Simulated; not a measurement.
## How well the gap of CsPbI2Br (P4/mmm) can be computed

Wanted: the gap of CsPbI2Br (P4/mmm) by functionals, hybrids and G0W0, carried to the basis limit, with what remains uncertain.

Method: density functionals, hybrids, G0W0, plane waves, PAW.

### Step 1. The structure

It takes space group P4/mmm (No. 123, tetragonal). Conventional cell: a = 6.375 Å, b = 6.375 Å, c = 5.962 Å, α = 90.00°, β = 90.00°, γ = 90.00°. Nearest to Cs lie 8 I at 4.36 Å and 4 Br at 4.51 Å. Nearest to Pb lie 2 Br at 2.98 Å and 4 I at 3.19 Å. Nearest to I lie 2 Pb at 3.19 Å and 4 Cs at 4.36 Å. Nearest to Br lie 2 Pb at 2.98 Å and 4 Cs at 4.51 Å. Farther neighbours and most contacts between anions are not listed.

The cell and positions are those that the Materials Project relaxed with its own functionals (PBE, PBE+U or r2SCAN), kept fixed. Spin-orbit coupling is left out unless a step names it.

### Step 2. PBE bands

Levels along a band path, at the cheap level, show where the edges lie and whether the meshes to come will hold them.

This step: DFT, PBE, plane waves, PAW; PAW set soft_1.

File input.yaml:

```yaml
crystal:
  lattice:
    - [6.375296, 0.0, 0.0]
    - [0.0, 6.375296, 0.0]
    - [0.0, 0.0, 5.96222]
  atoms:
    - { symbol: Cs, position: [0.5, 0.5, 0.5] }
    - { symbol: Pb, position: [0.0, 0.0, 0.0] }
    - { symbol: I, position: [0.0, 0.5, 0.0] }
    - { symbol: I, position: [0.5, 0.0, 0.0] }
    - { symbol: Br, position: [0.0, 0.0, 0.5] }
kpoints:
  mp_grid: { grid: [4, 4, 4] }
  band_path:
    path:
      - [[0.0, 0.0, 0.0], [0.0, 0.5, 0.0], [0.5, 0.5, 0.0], [0.0, 0.0, 0.0], [0.0, 0.0, 0.5], [0.0, 0.5, 0.5], [0.5, 0.5, 0.5], [0.0, 0.0, 0.5]]
      - [[0.0, 0.5, 0.0], [0.0, 0.5, 0.5]]
      - [[0.5, 0.5, 0.0], [0.5, 0.5, 0.5]]
    npoints: 10
hamiltonian:
  xc: pbe
  pseudopotentials: { kind: paw, paw: { folder: soft_1 } }
scf:
  occupations: { method: fermi_dirac, width: 0.02 }
  n_extra_bands: 5
output:
  eigenvalues: true
  forces: true
  stress: true
  write_density: true
  write_potential: true
  elf: true
  volumetric_format: npy
```

Started as:

```
dft run input.yaml --threads 2 --pin off --max-ram 92160MiB --backend cuda --events-out ev --progress --plain --runs-dir out --devices 1 --max-vram 13GiB
```

Numbers of over 12 decimals in the logs are rounded to 6 here.

Log:

```text
scf.n_extra_bands = 5 over 32 filled bands (N_el = 64.0): the run solves 37 bands
GPUs: using 1 of 1 available (devices: 1).
Engine: dft, x86_64-unknown-linux-gnu
Pseudopotentials: kind: paw
Pseudopotential: Cs, paw, valence charge 9, recommended cutoff 420 eV (normal), soft_1/Cs.paw
Pseudopotential: Pb, paw, valence charge 14, recommended cutoff 420 eV (normal), soft_1/Pb.paw
Pseudopotential: I, paw, valence charge 17, recommended cutoff 420 eV (normal), soft_1/I.paw
Pseudopotential: Br, paw, valence charge 7, recommended cutoff 420 eV (normal), soft_1/Br.paw
Functional definition: PBE
  parameter kappa = 0.804
  parameter beta = 0.066725
  exchange = pbe_x(kappa = kappa, mu = beta*pi^2/3)
  correlation = pbe_c(beta = beta)
device memory: the entry about to start is reckoned to put 2.6 GiB on a device that reports 52.4 GiB free (of which the cap on the GPU budget leaves the run 13.0 GiB)
GPU FFT provider: cuFFT
GPU libraries: cuBLAS 13.8.2, cuFFT 12.4.0, cuSOLVER 12.3.4
Crystal: 5 atoms, lattice volume = 242.331 Å³
Basis set: ecut = 420 eV, 4695 PW (Γ), exchange–correlation on 90×90×80 points (8 copies of the dense FFT grid, shifted against one another)
Bands: 37, of which v1, the nominal top of the filled ones, is band 32 counted from 1 (31 counted from 0)
Symmetry: 16 space group operations
Space group: P4/mmm (ITA 123), of the structure as read, at distance tolerance 6.2e-5 Å
k-points: 18 of 64
Non-local potential: Cs, projectors of the file, l = 0: 3, l = 1: 2, l = 2: 2, l = 3: 2
Non-local potential: Pb, projectors of the file, l = 0: 2, l = 1: 2, l = 2: 2, l = 3: 1
Non-local potential: I, projectors of the file, l = 0: 2, l = 1: 2, l = 2: 2, l = 3: 1
Non-local potential: Br, projectors of the file, l = 0: 2, l = 1: 2, l = 2: 2
PAW form: soft (Blöchl's): semilocal exchange-correlation on the pseudo side does not see the compensation charge
PAW one-centre angular grid: Cs, 194 points (default); XC on 64 Gauss nodes
PAW one-centre angular grid: Pb, 590 points (default); XC on 64 Gauss nodes
PAW one-centre angular grid: I, 590 points (default); XC on 64 Gauss nodes
PAW one-centre angular grid: Br, 110 points (default); XC on 64 Gauss nodes
Initial density: superposition of atomic densities (chi_scale 0.1, normalization cell, long waves kept (reshape's long-wave potential 0.01 eV rms))
Initial wavefunctions: pseudopotential atomic-orbital guess
GPU buffer pool allocated for 81000 grid points (all kernels)
GPU transforms: local potential and band sums: pruned to the plane-wave sphere, on 45×45×40
Functional: x = pbe(κ = 0.804, μ = 0.219515), c = pbe(β = 0.066725)
SCF iter   1: F=—  HF=-35395.668234 eV  |F-HF|=—  |Δ(HF+E_count)|=         —  Δρ=1.89e-2  dr2=2.41e0  ethr=3.10e-3  ⟨swp⟩=9.1  Hψ=3080  notcnv=0
preconditioner: auto → Resta (q_TF=auto, 2.185 Å⁻¹)  ε∞=3.2  [insulator: Δε(μ)=1.456 eV  Ē_g=8.729 eV  σ=0.020 eV  W_gap=1.00  n_scr=32 (ndim 8)  ℏωp=13.1 eV  f_vac=0.067  D(μ)=0.00/eV (n_scr^D=0)  ε∞_Penn≈3.2]
SCF iter   2: F=—  HF=-35394.888855 eV  |F-HF|=—  |Δ(HF+E_count)|=   7.79e-1  Δρ=9.87e-3  dr2=8.60e-1  ethr=3.10e-3  ⟨swp⟩=3.4  Hψ=923  notcnv=0  defer=18
SCF iter   3: F=—  HF=-35394.500478 eV  |F-HF|=—  |Δ(HF+E_count)|=   3.88e-1  Δρ=2.58e-3  dr2=3.07e-2  ethr=1.34e-3  ⟨swp⟩=4.9  Hψ=1487  notcnv=0  defer=17
SCF iter   4: F=—  HF=-35394.493860 eV  |F-HF|=—  |Δ(HF+E_count)|=   6.62e-3  Δρ=9.90e-4  dr2=4.12e-3  ethr=4.80e-5  ⟨swp⟩=4.9  Hψ=1490  notcnv=0  defer=18
SCF iter   5: F=—  HF=-35394.493922 eV  |F-HF|=—  |Δ(HF+E_count)|=   6.23e-5  Δρ=2.16e-4  dr2=1.93e-4  ethr=6.43e-6  ⟨swp⟩=2.3  Hψ=1238  notcnv=0  defer=18
SCF iter   6: F=—  HF=-35394.494110 eV  |F-HF|=—  |Δ(HF+E_count)|=   1.88e-4  Δρ=5.64e-5  dr2=1.22e-5  ethr=3.02e-7  ⟨swp⟩=2.0  Hψ=945  notcnv=0  defer=18
SCF iter   7: F=—  HF=-35394.494224 eV  |F-HF|=—  |Δ(HF+E_count)|=   1.14e-4  Δρ=1.83e-5  dr2=1.35e-6  ethr=1.91e-8  ⟨swp⟩=2.2  Hψ=1126  notcnv=0  defer=18
SCF iter   8: F=-35394.494225 eV  HF=-35394.494225 eV  |F-HF|=7.74e-8  |Δ(HF+E_count)|=   8.57e-7  Δρ=4.33e-6  dr2=5.87e-8  ethr=1.56e-10  ⟨swp⟩=18.3  Hψ=6186  notcnv=0
SCF 1 converged in 8 iterations: F = -35394.494225 eV  dr2 = 5.87e-8
[...]
device memory: the entry about to start is reckoned to put 2.1 GiB on a device that reports 50.4 GiB free (of which the cap on the GPU budget leaves the run 13.0 GiB)
NSCF: frozen V_eff on 93 k-points
SCF converged after 8 iterations
Free energy (F): -35394.494225 eV
Harris-Foulkes:  -35394.494225 eV  (|F-HF|=7.74e-8)
Internal energy: -35394.494225 eV  (E = F + TS)
E sigma→0 (E₀):  -35394.494225 eV
Fermi energy:    4.418566 eV
--- Per-component energies (eV) ---
  E_band       = -1027.026789
  E_kinetic    = 884.052603
  E_local      = -7381.482607  (includes V_loc(G=0)·N_el)
  E_nonlocal   = 610.518679
  E_hartree    = 3201.087612
  E_xc         = -798.743271
  E_vxc        = -606.919028  (∫ρ·V_xc dr)
  E_paw        = -27332.319648  (= ΣΔE_a)
  E_vpaw       = -935.356740  (= ΣTr[D̂ρ^β])
  E_aug_tail   = -0.004993  (compensation charges beyond the density's cutoff)
  E_ewald      = -4577.602600
  E_smearing   = -0.000000  (= −TS)
  E_closure    = -0.000000  (closes the sum)
  Σ components = -35394.494225   (vs F -35394.494225, Δ=0.00e0)
--- Forces (eV/Å), atoms counted from 1 ---
  atom   1  Cs    -0.00000000    -0.00000000    -0.00000000
  atom   2  Pb     0.00000000    -0.00000000    -0.00000000
  atom   3  I      0.00000000     0.00000000     0.00000000
  atom   4  I      0.00000000    -0.00000000    -0.00000000
  atom   5  Br    -0.00000000    -0.00000000     0.00000000
  max |Σ_I F_I| component: 4.02e-29 eV/Å
--- Stress (GPa, compression-positive) ---
        0.377521       0.000000       0.000000
        0.000000       0.377521       0.000000
        0.000000       0.000000       0.264193
  P = ⅓ Tr σ = 0.3397 GPa (3.397 kbar)
--- Band table (eV; the first three rows and the last of 18) ---
  k-point 0: bands = [... 28 lower, 2.3743, 2.3880, 2.4144, 2.4144, 6.8354, 7.7221, 8.1263, 8.3196, ... 1 higher]
  k-point 1: bands = [... 28 lower, 2.2603, 2.2860, 2.3719, 2.3719, 7.4548, 7.8590, 8.1635, 8.5445, ... 1 higher]
  k-point 2: bands = [... 28 lower, 2.1912, 2.3319, 2.3319, 2.5231, 6.2434, 8.5647, 8.5771, 8.8794, ... 1 higher]
  k-point 17: bands = [... 28 lower, 2.6859, 2.6859, 2.8301, 3.6904, 5.1606, 5.1606, 5.3402, 7.8631, ... 1 higher]
```

Wall time 11 s (1 × NVIDIA H100 80GB HBM3 (shared by 6 runs) with 2 threads of AMD EPYC 7R13 (Zen 3), shared host); peak memory 1.1 GiB; 17 s of CPU time.

In the SCF lines HF is the Harris–Foulkes energy and dr2 the Hartree energy of the density residual, in eV; the loop may stop once dr2 is under the threshold and the program's other checks hold. Hψ counts applications of the Hamiltonian.

Numbers from this step:

```
pressure             : 0.3397 GPa
filled bands         : 32
gap                  : 1.470 eV
valence top at       : A
conduction bottom at : A
least direct gap     : 1.470 eV
```

The gap is direct, at (0.500, 0.500, 0.500).

The electronic bands at the labelled points (eV, zero at the top of the highest nominally filled band):

```csv
point,band 29,band 30,band 31,band 32,band 33,band 34,band 35,band 36
Γ,-1.32,-1.30,-1.28,-1.28,3.14,4.03,4.44,4.63
halfway,-1.40,-1.39,-1.34,-1.31,3.66,3.86,4.41,4.70
X,-1.54,-1.47,-1.37,-0.94,2.25,4.42,4.98,4.99
halfway,-1.50,-1.45,-1.12,-0.86,2.10,3.55,4.79,4.93
M,-1.53,-1.42,-0.88,-0.50,1.91,1.91,4.78,5.29
halfway,-1.42,-1.42,-1.37,-1.13,3.67,3.68,4.14,4.64
Γ,-1.32,-1.30,-1.28,-1.28,3.14,4.03,4.44,4.63
halfway,-1.43,-1.40,-1.32,-1.32,3.76,4.17,4.47,4.85
Z,-1.50,-1.36,-1.36,-1.17,2.55,4.87,4.89,5.19
halfway,-1.49,-1.43,-1.24,-1.00,2.35,3.55,4.91,5.08
R,-1.66,-1.64,-1.03,-0.50,1.89,2.15,4.83,5.12
halfway,-1.27,-1.15,-1.02,-0.42,1.69,1.91,3.25,4.56
A,-1.00,-1.00,-0.86,0.00,1.47,1.47,1.65,4.17
halfway,-1.37,-1.18,-1.15,-0.95,2.13,3.37,3.40,4.77
Z,-1.50,-1.36,-1.36,-1.17,2.55,4.87,4.89,5.19
jump to X,-1.54,-1.47,-1.37,-0.94,2.25,4.42,4.98,4.99
halfway,-1.60,-1.43,-1.20,-0.84,2.08,3.75,4.83,4.94
R,-1.66,-1.64,-1.03,-0.50,1.89,2.15,4.83,5.12
jump to M,-1.53,-1.42,-0.88,-0.50,1.91,1.91,4.78,5.29
halfway,-1.24,-1.24,-0.87,-0.40,1.70,1.70,3.28,4.67
A,-1.00,-1.00,-0.86,0.00,1.47,1.47,1.65,4.17
```

Valence density in the ac plane at fractional y = 0.000, with atoms of Pb and I and Br within 0.2 Å of it. It is the smooth field of the valence electrons, not physical close to the nuclei.

Ten steps, logarithmic in the rise over the least value, from '_' (0 e/Å³) to '@' (13 e/Å³), each cell a mean:
```
%%##++--::::--**@@@@%%++--::::==**##
**++==::..::--==**##++--::....--==**
==--::......::--------::::......::--
::::............::::::............::
--::::..........................::::
====--::..________________....::--==
======::....______________..::--====
__====--....______________..::--==--
--====--....______________..::--====
====--::....______________....::====
----::......__..........__....::::--
::::............................::::
--::::........::----::::........::::
++==--::....::--==++==--::....::--++
##**==::::::--++%%%%##==--::::--++##
%%##++--::::==##@@@@%%++--::::==**%%
```
Columns run along a (6.4 Å), rows up along c (6.0 Å). Atoms in or near the plane, at fractional coordinates: Pb at (0.00, 0.00), I at (0.50, 0.00), Br at (0.00, 0.50).

ELF in the ac plane at fractional y = 0.000, with atoms of Pb and I and Br within 0.2 Å of it. It is the smooth field of the valence electrons, not physical close to the nuclei.

Values, 9 rows by 16 columns, each cell a mean:
```
0.16 0.34 0.42 0.23 0.39 0.69 0.54 0.34 0.33 0.41 0.64 0.60 0.24 0.32 0.43 0.22
0.33 0.30 0.21 0.10 0.20 0.58 0.74 0.72 0.71 0.74 0.70 0.38 0.11 0.15 0.26 0.33
0.55 0.51 0.38 0.17 0.05 0.13 0.39 0.60 0.63 0.51 0.25 0.06 0.08 0.28 0.45 0.54
0.56 0.81 0.84 0.67 0.27 0.04 0.02 0.07 0.09 0.04 0.02 0.11 0.49 0.78 0.86 0.68
0.07 0.62 0.88 0.78 0.46 0.08 0.01 0.01 0.01 0.01 0.02 0.23 0.66 0.85 0.85 0.26
0.75 0.82 0.77 0.54 0.17 0.03 0.06 0.18 0.22 0.12 0.03 0.06 0.35 0.68 0.81 0.79
0.38 0.33 0.22 0.09 0.06 0.25 0.57 0.72 0.74 0.66 0.42 0.12 0.05 0.15 0.28 0.36
0.37 0.38 0.29 0.14 0.27 0.65 0.71 0.62 0.60 0.67 0.72 0.48 0.15 0.21 0.35 0.38
0.06 0.25 0.44 0.25 0.42 0.68 0.47 0.29 0.36 0.33 0.61 0.62 0.26 0.34 0.40 0.11
```
Columns run along a (6.4 Å), rows up along c (6.0 Å). Atoms in or near the plane, at fractional coordinates: Pb at (0.00, 0.00), I at (0.50, 0.00), Br at (0.00, 0.50).

### Step 3. LDA

A second semilocal functional shows how much of the gap hangs on that choice alone.

This step: DFT, LDA, plane waves, PAW; PAW set soft_1.

input.yaml, the sections that differ from step 2:

```yaml
kpoints:
  mp_grid: { grid: [4, 4, 4] }
  band_path:
    path:
      - [0.0, 0.0, 0.0]
      - [0.0, 0.5, 0.0]
      - [0.5, 0.5, 0.0]
      - [0.0, 0.0, 0.5]
      - [0.0, 0.5, 0.5]
      - [0.5, 0.5, 0.5]
    npoints: 1
hamiltonian:
  xc: lda
  pseudopotentials: { kind: paw, paw: { folder: soft_1 }, xc_functional: pbe }
scf:
  occupations: { method: fixed }
  n_extra_bands: 5
# crystal, output: as in step 2
```

Log:

```text
[...]
GPUs: using 1 of 1 available (devices: 1).
[...]
GPU FFT provider: cuFFT
GPU libraries: cuBLAS 13.8.2, cuFFT 12.4.0, cuSOLVER 12.3.4
Crystal: 5 atoms, lattice volume = 242.331 Å³
Basis set: ecut = 420 eV, 4695 PW (Γ)
Bands: 37, of which v1, the nominal top of the filled ones, is band 32 counted from 1 (31 counted from 0)
Symmetry: 16 space group operations
[...]
k-point 0: bands = [... 28 lower, 2.0873, 2.1040, 2.1268, 2.1268, 6.2107, 7.2072, 7.6101, 7.8586, ... 1 higher]
  k-point 1: bands = [... 28 lower, 1.9540, 1.9929, 2.0823, 2.0823, 6.8542, 7.3962, 7.6592, 8.0865, ... 1 higher]
  k-point 2: bands = [... 28 lower, 1.8905, 2.0401, 2.0401, 2.2048, 5.7773, 8.0019, 8.0121, 8.4346, ... 1 higher]
  k-point 17: bands = [... 28 lower, 2.4111, 2.4111, 2.5551, 3.3359, 4.6962, 4.6962, 4.8505, 7.2915, ... 1 higher]
[key lines of the parts left out:]
SCF converged after 8 iterations
Free energy (F): -34519.885388 eV
Fermi energy:    3.335878 eV
P = ⅓ Tr σ = -1.7133 GPa (-17.133 kbar)
```

Wall time 9.1 s (1 × NVIDIA H100 80GB HBM3 (shared by 6 runs) with 2 threads); peak memory 1 GiB; 8.1 s of CPU time.

This step gave:

| Property | Result |
| --- | --- |
| pressure | -1.713 GPa |
| gap | 1.360 eV |
| valence top at | A |
| conduction bottom at | A |
| least direct gap | 1.360 eV |

The gap stands −0.11 eV against PBE.

### Step 4. PBEsol

This step: DFT, PBEsol, plane waves, PAW; PAW set soft_1.

Edit input.yaml of step 3 so:

```diff
@@ -23,3 +23,3 @@
 hamiltonian:
-  xc: lda
+  xc: pbesol
   pseudopotentials: { kind: paw, paw: { folder: soft_1 }, xc_functional: pbe }
@@ -32,5 +32 @@
   stress: true
-  write_density: true
-  write_potential: true
-  elf: true
-  volumetric_format: npy
```

Log:

```text
[...]
GPUs: using 1 of 1 available (devices: 1).
[...]
GPU FFT provider: cuFFT
GPU libraries: cuBLAS 13.8.2, cuFFT 12.4.0, cuSOLVER 12.3.4
Crystal: 5 atoms, lattice volume = 242.331 Å³
Basis set: ecut = 420 eV, 4695 PW (Γ), exchange–correlation on 90×90×80 points (8 copies of the dense FFT grid, shifted against one another)
[...]
k-point 0: bands = [... 28 lower, 2.2635, 2.2779, 2.3040, 2.3040, 6.6197, 7.5503, 7.9669, 8.1321, ... 1 higher]
  k-point 1: bands = [... 28 lower, 2.1452, 2.1734, 2.2605, 2.2605, 7.2428, 7.6773, 7.9987, 8.3590, ... 1 higher]
  k-point 2: bands = [... 28 lower, 2.0765, 2.2197, 2.2197, 2.4100, 6.0506, 8.3368, 8.4102, 8.7067, ... 1 higher]
  k-point 17: bands = [... 28 lower, 2.5839, 2.5839, 2.7264, 3.5663, 4.9581, 4.9581, 5.1268, 7.6742, ... 1 higher]
[key lines of the parts left out:]
SCF converged after 9 iterations
Free energy (F): -34949.608920 eV
Fermi energy:    3.566255 eV
P = ⅓ Tr σ = -0.7972 GPa (-7.972 kbar)
```

Wall time 6 s (1 × NVIDIA H100 80GB HBM3 (shared by 6 runs) with 2 threads); peak memory 0.99 GiB.

This step gave:

| Quantity | Value |
| --- | --- |
| pressure | -0.7972 GPa |
| gap | 1.392 eV |
| valence top at | A |
| conduction bottom at | A |
| least direct gap | 1.392 eV |

The gap stands −0.08 eV against PBE.

### Step 5. PBE+SOC

The many-body steps leave out spin-orbit coupling, so its effect is taken from a two-component run, with twice the bands.

This step: DFT, PBE with spin-orbit coupling, plane waves, PAW; PAW set soft_1.

Edit input.yaml of step 4 so:

```diff
@@ -23,7 +23,10 @@
 hamiltonian:
-  xc: pbesol
-  pseudopotentials: { kind: paw, paw: { folder: soft_1 }, xc_functional: pbe }
+  xc: pbe
+  pseudopotentials: { kind: paw_fr, paw: { folder: soft_1 } }
 scf:
   occupations: { method: fixed }
-  n_extra_bands: 5
+  n_extra_bands: 10
+magnetization:
+  noncollinear: true
+  spin_orbit: true
 output:
```

Log:

```text
[...]
GPUs: using 1 of 1 available (devices: 1).
[...]
non-collinear run that drives no moment, with spin-orbit: no starting moment large enough to seed its density (crystal.atoms[].spin), no starting occupations that ask for one, no magnetisation constraint and no magnetic field, so the semilocal B_xc is pinned to zero
[...]
k-point 0: bands = [... 60 lower, 2.6678, 2.6678, 2.7032, 2.7032, 6.8190, 6.8190, 7.7009, 7.7009, ... 6 higher]
  k-point 1: bands = [... 60 lower, 2.5480, 2.5480, 2.6451, 2.6451, 7.3282, 7.3282, 7.4498, 7.4498, ... 6 higher]
  k-point 2: bands = [... 60 lower, 2.5887, 2.5887, 2.5950, 2.5950, 5.9958, 5.9958, 8.4209, 8.4209, ... 6 higher]
  k-point 17: bands = [... 60 lower, 3.0047, 3.0047, 3.8280, 3.8280, 4.1055, 4.1055, 5.6406, 5.6406, ... 6 higher]
[key lines of the parts left out:]
SCF converged after 9 iterations
Magnetization: |M| = 0.0000 μB,  M = (+0.0000, +0.0000, +0.0000) μB
Free energy (F): -35443.742820 eV
Fermi energy:    3.828047 eV
P = ⅓ Tr σ = 0.3180 GPa (3.180 kbar)
```

The job ended after 10 s (1 × NVIDIA H100 80GB HBM3 (shared by 6 runs) with 2 threads; peak memory 1.1 GiB; 16 s of CPU time).

Numbers from this step:

| Item | Value |
| --- | --- |
| pressure | 0.3180 GPa |
| gap | 0.2775 eV |
| valence top at | A |
| conduction bottom at | A |
| least direct gap | 0.2775 eV |

The gap by band count is 0.28 eV. The coupling has all but closed it or inverted the bands, so the difference from PBE may be no measure of the shift.

### Step 6. r2SCAN

The meta-GGA depends on the orbitals through the kinetic-energy density, which usually opens the gap somewhat.

This step: DFT, r2SCAN, plane waves, PAW; PAW set soft_1.

input.yaml, the sections that differ from step 5:

```yaml
hamiltonian:
  xc: r2scan
  pseudopotentials: { kind: paw, paw: { folder: soft_1 } }
scf:
  occupations: { method: fixed }
  n_extra_bands: 5
output:
  eigenvalues: true
  forces: true
  stress: true
  write_density: true
  write_potential: true
  elf: true
  volumetric_format: npy
# crystal, kpoints: as in step 5
# magnetization: removed
```

Log:

```text
[...]
GPUs: using 1 of 1 available (devices: 1).
[...]
GPU FFT provider: cuFFT
GPU libraries: cuBLAS 13.8.2, cuFFT 12.4.0, cuSOLVER 12.3.4
Crystal: 5 atoms, lattice volume = 242.331 Å³
Basis set: ecut = 500 eV, 6153 PW (Γ), exchange–correlation on 192×192×180 points (64 copies of the dense FFT grid, shifted against one another)
[...]
k-point 0: bands = [... 28 lower, 2.0262, 2.0428, 2.0701, 2.0701, 7.1062, 7.8459, 8.2983, 8.5011, ... 1 higher]
  k-point 1: bands = [... 28 lower, 1.9208, 1.9416, 2.0295, 2.0295, 7.7261, 8.0304, 8.3029, 8.7352, ... 1 higher]
  k-point 2: bands = [... 28 lower, 1.8470, 1.9910, 1.9910, 2.1978, 6.3817, 8.7603, 8.8458, 9.0643, ... 1 higher]
  k-point 17: bands = [... 28 lower, 2.3387, 2.3387, 2.5001, 3.4671, 5.2618, 5.2618, 5.4738, 8.1592, ... 1 higher]
[key lines of the parts left out:]
SCF converged after 8 iterations
Free energy (F): -35464.387969 eV
Fermi energy:    3.467112 eV
P = ⅓ Tr σ = -0.1593 GPa (-1.593 kbar)
```

Run time: 11 s. Hardware: 1 × NVIDIA H100 80GB HBM3 (shared by 6 runs) with 2 threads; peak memory 1.3 GiB.

This step gave:

```
pressure             : -0.1593 GPa
gap                  : 1.795 eV
valence top at       : A
conduction bottom at : A
least direct gap     : 1.795 eV
```

The gap stands +0.32 eV against PBE.

(Part 1 of 3 ends here.)

[Paths, hosts, dates, memory and timing lines, banners, echoed tables and standing remarks are left out of the program output.]

[Logs are printed without paths, hosts, clocks, repeated set-up lines and the standing remarks that a program may print on its own settings, such as how far it seeks lower states.]

[Runs of the session that timed out or met a known fault of the program may be left out.]

[Cells called generated may have been cut or substituted from an entry of the Crystallography Open Database or the Materials Project.]

[Hosts, paths, dates, database ids (printed as entryN), source tags and the programs' standing remarks are cut or masked in the printed files.]
